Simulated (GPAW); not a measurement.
Two runs for the P K edge of atom 4 in CaNi2P2 (I4/mmm). Run A: GPAW, LDA, excited-electron core hole (neutral cell), 10-atom cell with 5.4 Å between holes, 4×4×4 k points, dipole transitions, Gaussian full width 0.9 eV up to 4 eV, rising linearly to 3.5 eV at 25 eV. Run B differs in one choice.

Energy from the lowest empty level; intensity scaled to a mean of 1 over the first 20 eV:

| E (eV) | A | B |
| --- | --- | --- |
| -2.0 | 0.00 | 0.00 |
| -1.5 | 0.00 | 0.00 |
| -1.0 | 0.00 | 0.00 |
| -0.5 | 0.09 | 0.09 |
| 0.0 | 0.51 | 0.56 |
| 0.5 | 1.14 | 1.18 |
| 1.0 | 1.43 | 1.25 |
| 1.5 | 1.15 | 1.15 |
| 2.0 | 0.84 | 1.03 |
| 2.5 | 0.90 | 0.87 |
| 3.0 | 1.21 | 1.05 |
| 3.5 | 1.37 | 1.45 |
| 4.0 | 1.56 | 1.83 |
| 4.5 | 1.72 | 1.66 |
| 5.0 | 1.36 | 1.29 |
| 5.5 | 1.11 | 1.12 |
| 6.0 | 1.08 | 1.18 |
| 6.5 | 1.15 | 1.38 |
| 7.0 | 1.24 | 1.48 |
| 7.5 | 1.32 | 1.39 |
| 8.0 | 1.37 | 1.22 |
| 8.5 | 1.31 | 1.07 |
| 9.0 | 1.13 | 0.94 |
| 9.5 | 0.93 | 0.80 |
| 10.0 | 0.77 | 0.69 |
| 10.5 | 0.67 | 0.64 |
| 11.0 | 0.63 | 0.65 |
| 11.5 | 0.65 | 0.69 |
| 12.0 | 0.70 | 0.74 |
| 12.5 | 0.79 | 0.79 |
| 13.0 | 0.86 | 0.81 |
| 13.5 | 0.88 | 0.78 |
| 14.0 | 0.83 | 0.75 |
| 14.5 | 0.77 | 0.74 |
| 15.0 | 0.75 | 0.77 |
| 15.5 | 0.76 | 0.81 |
| 16.0 | 0.80 | 0.84 |
| 16.5 | 0.83 | 0.86 |
| 17.0 | 0.87 | 0.89 |
| 17.5 | 0.89 | 0.91 |
| 18.0 | 0.90 | 0.92 |
| 18.5 | 0.89 | 0.90 |
| 19.0 | 0.86 | 0.86 |
| 19.5 | 0.82 | 0.82 |
| 20.0 | 0.79 | 0.79 |
| 20.5 | 0.77 | 0.77 |
| 21.0 | 0.76 | 0.76 |
| 21.5 | 0.75 | 0.75 |
| 22.0 | 0.74 | 0.74 |
| 22.5 | 0.73 | 0.73 |
| 23.0 | 0.72 | 0.73 |
| 23.5 | 0.71 | 0.73 |
| 24.0 | 0.71 | 0.73 |
| 24.5 | 0.71 | 0.74 |
| 25.0 | 0.71 | 0.74 |
| 25.5 | 0.72 | 0.74 |
| 26.0 | 0.72 | 0.74 |
| 26.5 | 0.72 | 0.72 |
| 27.0 | 0.71 | 0.70 |
| 27.5 | 0.70 | 0.67 |
| 28.0 | 0.67 | 0.63 |
| 28.5 | 0.64 | 0.59 |
| 29.0 | 0.61 | 0.56 |
| 29.5 | 0.58 | 0.54 |
| 30.0 | 0.56 | 0.53 |
| 30.5 | 0.55 | 0.53 |
| 31.0 | 0.55 | 0.54 |
| 31.5 | 0.57 | 0.58 |
| 32.0 | 0.61 | 0.62 |

What was changed?
a) the volume of the cell
b) the plane-wave cutoff
c) the broadening
d) the size of the supercell

(d): run B changes the supercell atoms from 10 to 5, and the k mesh follows the cell. Against the first run the r.m.s. difference is 10 %. The highest intensity below 16 eV goes from 4.4 eV (1.74) to 4.1 eV (1.84). Other settings could leave a like mark; this is the one that was changed.

Run times and hardware (GPAW, LDA, spin-polarised, CaNi2P2, cutoff 430 eV), all on 2 MPI ranks of Arm Neoverse V2, shared host:

| run | atoms | k-mesh | spectrum's k-mesh | empty bands | core hole | wall time |
| --- | --- | --- | --- | --- | --- | --- |
| SCF | 5 | 7×7×7 | – | – | – | 80 s |
| core-level spectrum | 10 | 4×4×3 | 4×4×4 | 107 | XCH | 4.6 min |
| core-level spectrum (altered settings) | 5 | 5×5×5 | 6×6×6 | 55 | XCH | 2.2 min |

[Hosts, paths, dates, database ids (printed as entryN), source tags and the programs' standing remarks are cut or masked in the printed files.]

[Lists of maxima count a maximum above −3 eV only where it reaches 4 % of the highest in the window and stands out from its surroundings by 2 % of it (1.5 % where it reaches 55 %); shoulders and weaker maxima are passed over, and of the rest the first, up to two pre-edge ones and the few strongest are named.]
